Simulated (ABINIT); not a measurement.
# BAs (F-43m): making up for missing bands

Can a closure trick stand in for empty bands in GW on BAs (F-43m)?

Method: PBE and many-body steps on it, plane waves, in ABINIT 10.8.3.

**1. Starting point**

The structure is cubic, space group F-43m (No. 216). Conventional cell: a = 4.777 Å, b = 4.777 Å, c = 4.777 Å, α = 90.00°, β = 90.00°, γ = 90.00°. Nearest to B lie 4 As at 2.07 Å. Nearest to As lie 4 B at 2.07 Å. Farther neighbours are not listed.

The cell and positions come from the Crystallography Open Database and are kept as given unless a step says otherwise.

**2. Empty states on the mesh, 6×6×6 mesh, 134 bands**

This step: ABINIT 10.8.3; DFT, PBE, plane waves, norm-conserving pseudopotentials.

The sums over transitions need many empty states on a uniform mesh; this step solves for them.

run.abi reads:

```
acell 3*1.0 Angstrom
rprim 
  -0.000000000000 2.388500000000 2.388500000000
  2.388500000000 -0.000000000000 2.388500000000
  2.388500000000 2.388500000000 -0.000000000000
ntypat 2
znucl 5 33
natom 2
typat 1 2
xred 
  0.000000000000 0.000000000000 0.000000000000
  0.250000000000 0.250000000000 0.250000000000
pp_dirpath "pseudos"
pseudos "B.upf, As.upf"
ecut 44
ngkpt 6 6 6
nshiftk 1
shiftk 0 0 0
kptopt 1
chksymbreak 0
irdden 1
istwfk *1
nband 134
prtvol 0
optdriver 6
gwr_task "HDIAGO"
paral_kgb 0
occopt 1
indata_prefix "in"
outdata_prefix "out"
tmpdata_prefix "tmp"
```

Run with:

```sh
$ OMP_NUM_THREADS=1 mpirun -n 8 abinit run.abi > log
```

Output:

```text
.Version 10.8.3 of ABINIT. v10.8.2 released Aug 2026.

 Symmetries : space group F-4 3 m (#216); Bravais cF (face-center cubic)
[... echo of the input left out ...]
== DATASET  1 ==================================================================
-   mpi_nproc: 8, omp_nthreads: 1 (-1 if OMP is not activated)

--- !DatasetInfo
iteration_state: {dtset: 1, }
dimensions: {natom: 2, nkpt: 16, mband: 134, nsppol: 1, nspinor: 1, nspden: 1, mpw: 2637, }
cutoff_energies: {ecut:  44.0, pawecutdg:  -1.0, }
[...]
Indirect band gap semiconductor
 Fundamental gap:     1.293 (eV)
   VBM:     7.999 (eV) at k: [ 0.0000E+00,  0.0000E+00,  0.0000E+00]
   CBM:     9.292 (eV) at k: [ 3.3333E-01,  3.3333E-01,  0.0000E+00]
 Direct gap:         3.289 (eV) at k: [ 0.0000E+00,  0.0000E+00,  0.0000E+00]

== END DATASET(S) ==============================================================
================================================================================

 -outvars: echo values of variables after computation  --------
           etotal      0.0000000000E+00
            nband         134
             nkpt          16
          spgroup         216
 [... the other variables as echoed above ...]

 Calculation completed.
```

It took 64 s on 8 MPI ranks of Arm Neoverse N1, shared host; peak memory 3.3 GiB; 8.5 min of CPU time.

This step gave:

```yaml
gap: 1.293 eV
k_of_the_valence_top: 0, 0, 0
k_of_the_conduction_bottom: 0.3333, 0.3333, 0
least_direct_gap: 3.289 eV
k_points_computed: 16
lowest_point_of_the_top_converged_band_above_the_valence_top: 134.0405 eV
```

On this mesh the gap is 1.293 eV.

The density comes from a self-consistent run that is not shown.

**3. Screening, 6×6×6 mesh, 126 bands, screening to 228.6 eV**

The RPA dielectric matrix is built and inverted for each q.

This step: RPA screening on PBE, plane waves, norm-conserving pseudopotentials.

run.abi: that of step 2 with these lines changed.

```diff
@@ -20,10 +20,11 @@
 chksymbreak 0
-irdden 1
 istwfk *1
-nband 134
-prtvol 0
-optdriver 6
-gwr_task "HDIAGO"
-paral_kgb 0
 occopt 1
+irdwfk 1
+optdriver 3
+nband 126
+ecuteps 8.4
+inclvkb 2
+awtr 1
+symchi 1
 indata_prefix "in"
```

Output:

```text
.Version 10.8.3 of ABINIT. v10.8.2 released Aug 2026.

 Symmetries : space group F-4 3 m (#216); Bravais cF (face-center cubic)
[... echo of the input left out ...]
== DATASET  1 ==================================================================
-   mpi_nproc: 8, omp_nthreads: 1 (-1 if OMP is not activated)

--- !DatasetInfo
iteration_state: {dtset: 1, }
dimensions: {natom: 2, nkpt: 16, mband: 126, nsppol: 1, nspinor: 1, nspden: 1, mpw: 2637, }
cutoff_energies: {ecut:  44.0, pawecutdg:  -1.0, }
electrons: {nelect:   2.60000000E+01, charge:   0.00000000E+00, occopt:   1.00000000E+00, tsmear:   1.00000000E-02, }

 SCREENING: Calculation of the susceptibility and dielectric matrices

 Based on a program developped by R.W. Godby, V. Olevano, G. Onida, and L. Reining.
 Incorporated in ABINIT by V. Olevano, G.-M. Rignanese, and M. Torrent.
.Using double precision arithmetic ; gwpc =  8

[... cell and pseudopotentials left out ...]
--------------------------------------------------------------------------------

 ==== K-mesh for the wavefunctions ====
 Number of points in the irreducible wedge :    16
[... list of points left out ...]
 Together with 24 symmetry operations and time-reversal symmetry
 yields   216 points in the full Brillouin Zone.

 ==== Q-mesh for the screening function ====
 Number of points in the irreducible wedge :    16
[... list of points left out ...]
 Together with 24 symmetry operations and time-reversal symmetry
 yields   216 points in the full Brillouin Zone.

 setmesh: FFT mesh size selected  =    27x   27x   27
          total number of points  =        19683

 vcoul_init : cutoff-mode = AUXILIARY_FUNCTION
 q-points for optical limit:   1
     1)      0.000010    0.000020    0.000030

- screening: taking advantage of time-reversal symmetry
- Maximum band index for partially occupied states nbvw = 13
- Remaining bands to be divided among processors   nbcw = 113
- Number of bands treated by each node ~14

 Number of electrons calculated from density =   26.0000; Expected =   26.0000
 average of density, n =  0.141374
 r_s =    1.1908
 omega_plasma =   36.2695 [eV]

 calculating chi0 at frequencies [eV] :
  1    0.000000E+00    0.000000E+00
  2    0.000000E+00    3.626946E+01

--------------------------------------------------------------------------------
  q-point number  1        q = ( 0.000000, 0.000000, 0.000000) [r.l.u.]
--------------------------------------------------------------------------------
[... chi0 elements left out ...]
 For q-point:  0.000010 0.000020 0.000030
  dielectric constant =  10.5092
  dielectric constant without local fields =  11.5110

  Average fulfillment of the sum rule on Im[epsilon] for q-point    1 :     54.04  [%]
[... wings left out ...]
  q-point number  2        q = ( 0.166667, 0.000000, 0.000000) [r.l.u.]
--------------------------------------------------------------------------------
[... chi0 elements left out ...]
  Average fulfillment of the sum rule on Im[epsilon] for q-point    2 :     63.69  [%]

 [... 14 further q-points ...]
```

The job ended after 6.8 min (8 MPI ranks; peak memory 1.9 GiB).

Numbers from this step:

| Quantity | Value |
| --- | --- |
| ε∞ with local fields, on this mesh, along the program's q direction | 10.51 |
| the same without local fields | 11.51 |
| plasma frequency | 36.27 eV |
| plane waves in the screening matrix | 181 |

Local fields lower ε∞ by 9 %.

**4. 126 bands**

The self-energy is evaluated for the states that the input lists, and the levels follow from it, in one-shot runs by the linearised quasiparticle equation.

This step: G0W0 on PBE, plane waves, norm-conserving pseudopotentials.

run.abi: that of step 3 with these lines changed.

```diff
@@ -23,8 +23,17 @@
 irdwfk 1
-optdriver 3
+optdriver 4
 nband 126
+gwcalctyp 0
+ecutsigx 44
+symsigma 1
+nkptgw 2
+kptgw 
+  0.0000000000 0.0000000000 0.0000000000
+  0.3333333333 0.3333333333 0.0000000000
+bdgw 
+  11 16
+  12 15
 ecuteps 8.4
-inclvkb 2
-awtr 1
-symchi 1
+irdscr 1
+ppmodel 1
 indata_prefix "in"
```

Output:

```text
.Version 10.8.3 of ABINIT. v10.8.2 released Aug 2026.

 Symmetries : space group F-4 3 m (#216); Bravais cF (face-center cubic)
[... echo of the input left out ...]
== DATASET  1 ==================================================================
-   mpi_nproc: 8, omp_nthreads: 1 (-1 if OMP is not activated)

--- !DatasetInfo
iteration_state: {dtset: 1, }
dimensions: {natom: 2, nkpt: 16, mband: 126, nsppol: 1, nspinor: 1, nspden: 1, mpw: 2637, }
cutoff_energies: {ecut:  44.0, pawecutdg:  -1.0, }
electrons: {nelect:   2.60000000E+01, charge:   0.00000000E+00, occopt:   1.00000000E+00, tsmear:   1.00000000E-02, }

 SIGMA: Calculation of the GW corrections

 Based on a program developped by R.W. Godby, V. Olevano, G. Onida, and L. Reining.
 Incorporated in ABINIT by V. Olevano, G.-M. Rignanese, and M. Torrent.
.Using double precision arithmetic ; gwpc =  8

[... cell and pseudopotentials left out ...]
--------------------------------------------------------------------------------

 ==== K-mesh for the wavefunctions ====
 Number of points in the irreducible wedge :    16
[... list of points left out ...]
 Together with 24 symmetry operations and time-reversal symmetry
 yields   216 points in the full Brillouin Zone.

 ==== Q-mesh for screening function ====
 Number of points in the irreducible wedge :    16
[... list of points left out ...]
 Together with 24 symmetry operations and time-reversal symmetry
 yields   216 points in the full Brillouin Zone.

 vcoul_init : cutoff-mode = AUXILIARY_FUNCTION
 q-points for optical limit:   1
     1)      0.000010    0.000020    0.000030
 setmesh: FFT mesh size selected  =    40x   40x   40
          total number of points  =        64000

 Number of electrons calculated from density =   26.0000; Expected =   26.0000
 average of density, n =  0.141374
 r_s =    1.1908
 omega_plasma =   36.2695 [eV]

 === KS Band Gaps ===
  >>>> For spin  1
   Minimum direct gap =   3.2894 [eV], located at k-point      :   0.0000  0.0000  0.0000
   Fundamental gap    =   1.2928 [eV], Top of valence bands at :   0.0000  0.0000  0.0000
                                       Bottom of conduction at :   0.3333  0.3333  0.0000
 SIGMA fundamental parameters:
 PLASMON POLE MODEL  1
 number of plane-waves for SigmaX                 2637
 number of plane-waves for SigmaC and W            181
 number of plane-waves for wavefunctions          2637
 number of bands                                   126
 number of independent spin polarizations            1
 number of spinorial components                      1
 number of k-points in IBZ                          16
 number of q-points in IBZ                          16
 number of symmetry operations                      24
 number of k-points in BZ                          216
 number of q-points in BZ                          216
 number of frequencies for dSigma/dE                 9
 frequency step for dSigma/dE [eV]                0.25
 number of omega for Sigma on real axis              0
 max omega for Sigma on real axis  [eV]           0.00
 zcut for avoiding poles [eV]                     0.10

 EPSILON^-1 parameters (SCR file):
 dimension of the eps^-1 matrix on file            181
 dimension of the eps^-1 matrix used               181
 number of plane-waves for wavefunctions          2637
 number of bands                                   126
 number of q-points in IBZ                          16
 number of frequencies                               2
 number of real frequencies                          1
 number of imag frequencies                          1

 matrix elements of self-energy operator (all in [eV])

 Perturbative Calculation

--- !SelfEnergy_ee
iteration_state: {dtset: 1, }
kpoint     : [   0.000,    0.000,    0.000, ]
spin       : 1
KS_gap     :    3.289
QP_gap     :    4.140
Delta_QP_KS:    0.850
data: !SigmaeeData |
     Band     E0 <VxcDFT>   SigX SigC(E0)      Z dSigC/dE  Sig(E)    E-E0       E
       11   7.999 -14.188 -15.543   0.638   0.807  -0.238 -14.767  -0.579   7.420
       12   7.999 -14.188 -15.543   0.638   0.807  -0.238 -14.767  -0.579   7.420
       13   7.999 -14.188 -15.543   0.638   0.807  -0.238 -14.767  -0.579   7.420
       14  11.288 -13.053  -8.369  -4.348   0.810  -0.234 -12.781   0.272  11.560
       15  11.288 -13.053  -8.369  -4.348   0.810  -0.234 -12.781   0.272  11.560
       16  11.288 -13.053  -8.369  -4.348   0.810  -0.234 -12.781   0.272  11.560

--- !SelfEnergy_ee
iteration_state: {dtset: 1, }
kpoint     : [   0.333,    0.333,    0.000, ]
spin       : 1
KS_gap     :    4.744
QP_gap     :    5.554
Delta_QP_KS:    0.810
data: !SigmaeeData |
     Band     E0 <VxcDFT>   SigX SigC(E0)      Z dSigC/dE  Sig(E)    E-E0       E
       12   4.547 -13.197 -16.027   1.843   0.797  -0.255 -13.983  -0.786   3.761
       13   4.547 -13.197 -16.027   1.843   0.797  -0.255 -13.983  -0.786   3.761
       14   9.292 -11.657  -7.564  -4.064   0.817  -0.224 -11.633   0.024   9.315
       15  11.154 -11.166  -6.440  -4.661   0.816  -0.225 -11.113   0.052  11.206

== END DATASET(S) ==============================================================
================================================================================

 -outvars: echo values of variables after computation  --------
           etotal      0.0000000000E+00
            nband         126
             nkpt          16
          spgroup         216
 [... the other variables as echoed above ...]

 Calculation completed.
```

Wall time 21 s (8 MPI ranks); peak memory 1.6 GiB.

This step gave:

```
G0W0 gap on the points computed              : 1.895 eV
starting gap on the mesh                     : 1.293 eV
k of the valence top                         : 0, 0, 0
k of the conduction bottom                   : 0.3333, 0.3333, 0
Z at the valence top                         : 0.807
Z at the conduction bottom                   : 0.817
least direct G0W0 gap on the computed points : 4.140 eV
```

The gap on the mesh goes from 1.29 eV to 1.89 eV, a correction of +0.60 eV.

**5. Screening, 6×6×6 mesh, 23 bands, screening to 228.6 eV**

This step: RPA screening on PBE, plane waves, norm-conserving pseudopotentials.

run.abi: that of step 4 with these lines changed.

```diff
@@ -23,17 +23,8 @@
 irdwfk 1
-optdriver 4
-nband 126
-gwcalctyp 0
-ecutsigx 44
-symsigma 1
-nkptgw 2
-kptgw 
-  0.0000000000 0.0000000000 0.0000000000
-  0.3333333333 0.3333333333 0.0000000000
-bdgw 
-  11 16
-  12 15
+optdriver 3
+nband 23
 ecuteps 8.4
-irdscr 1
-ppmodel 1
+inclvkb 2
+awtr 1
+symchi 1
 indata_prefix "in"
```

Output:

```text
.Version 10.8.3 of ABINIT. v10.8.2 released Aug 2026.

 Symmetries : space group F-4 3 m (#216); Bravais cF (face-center cubic)
[... echo of the input left out ...]
== DATASET  1 ==================================================================
-   mpi_nproc: 8, omp_nthreads: 1 (-1 if OMP is not activated)

--- !DatasetInfo
iteration_state: {dtset: 1, }
dimensions: {natom: 2, nkpt: 16, mband: 23, nsppol: 1, nspinor: 1, nspden: 1, mpw: 2637, }
cutoff_energies: {ecut:  44.0, pawecutdg:  -1.0, }
electrons: {nelect:   2.60000000E+01, charge:   0.00000000E+00, occopt:   1.00000000E+00, tsmear:   1.00000000E-02, }

 SCREENING: Calculation of the susceptibility and dielectric matrices

 Based on a program developped by R.W. Godby, V. Olevano, G. Onida, and L. Reining.
 Incorporated in ABINIT by V. Olevano, G.-M. Rignanese, and M. Torrent.
.Using double precision arithmetic ; gwpc =  8

[... cell and pseudopotentials left out ...]
--------------------------------------------------------------------------------

 ==== K-mesh for the wavefunctions ====
 Number of points in the irreducible wedge :    16
[... list of points left out ...]
 Together with 24 symmetry operations and time-reversal symmetry
 yields   216 points in the full Brillouin Zone.

 ==== Q-mesh for the screening function ====
 Number of points in the irreducible wedge :    16
[... list of points left out ...]
 Together with 24 symmetry operations and time-reversal symmetry
 yields   216 points in the full Brillouin Zone.

 setmesh: FFT mesh size selected  =    27x   27x   27
          total number of points  =        19683

 vcoul_init : cutoff-mode = AUXILIARY_FUNCTION
 q-points for optical limit:   1
     1)      0.000010    0.000020    0.000030

- screening: taking advantage of time-reversal symmetry
- Maximum band index for partially occupied states nbvw = 13
- Remaining bands to be divided among processors   nbcw = 10
- Number of bands treated by each node ~1

 Number of electrons calculated from density =   26.0000; Expected =   26.0000
 average of density, n =  0.141374
 r_s =    1.1908
 omega_plasma =   36.2695 [eV]

 calculating chi0 at frequencies [eV] :
  1    0.000000E+00    0.000000E+00
  2    0.000000E+00    3.626946E+01

--------------------------------------------------------------------------------
  q-point number  1        q = ( 0.000000, 0.000000, 0.000000) [r.l.u.]
--------------------------------------------------------------------------------
[... chi0 elements left out ...]
 For q-point:  0.000010 0.000020 0.000030
  dielectric constant =  10.3963
  dielectric constant without local fields =  11.4593

  Average fulfillment of the sum rule on Im[epsilon] for q-point    1 :     10.72  [%]
[... wings left out ...]
  q-point number  2        q = ( 0.166667, 0.000000, 0.000000) [r.l.u.]
--------------------------------------------------------------------------------
[... chi0 elements left out ...]
  Average fulfillment of the sum rule on Im[epsilon] for q-point    2 :     29.01  [%]

 [... 14 further q-points ...]
```

Elapsed: 42 s, on 8 MPI ranks; peak memory 1.3 GiB; 5.5 min of CPU time.

Numbers from this step:

| Item | Value |
| --- | --- |
| ε∞ with local fields, on this mesh, along the program's q direction | 10.40 |
| the same without local fields | 11.46 |
| plasma frequency | 36.27 eV |
| plane waves in the screening matrix | 181 |

[end of part 1 of 2]

[Paths, hosts, dates, memory and timing lines, banners, echoed tables and standing remarks are left out of the program output.]

[Logs are printed without paths, hosts, clocks, repeated set-up lines and the standing remarks that a program may print on its own settings, such as how far it seeks lower states.]

[Runs of the session that timed out or met a known fault of the program may be left out.]

[Hosts, paths, dates, database ids (printed as entryN), source tags and the programs' standing remarks are cut or masked in the printed files.]

[G0W0 gaps are taken among the corrected bands and points alone; a level outside them can change the order at an edge.]

[Where the unnamed code stands beside ABINIT at settings called matched, ABINIT's density can come from a denser mesh and the files from another edition; pairs whose starting gaps differed by over 0.03 eV were left out, so agreement reads better than it is.]
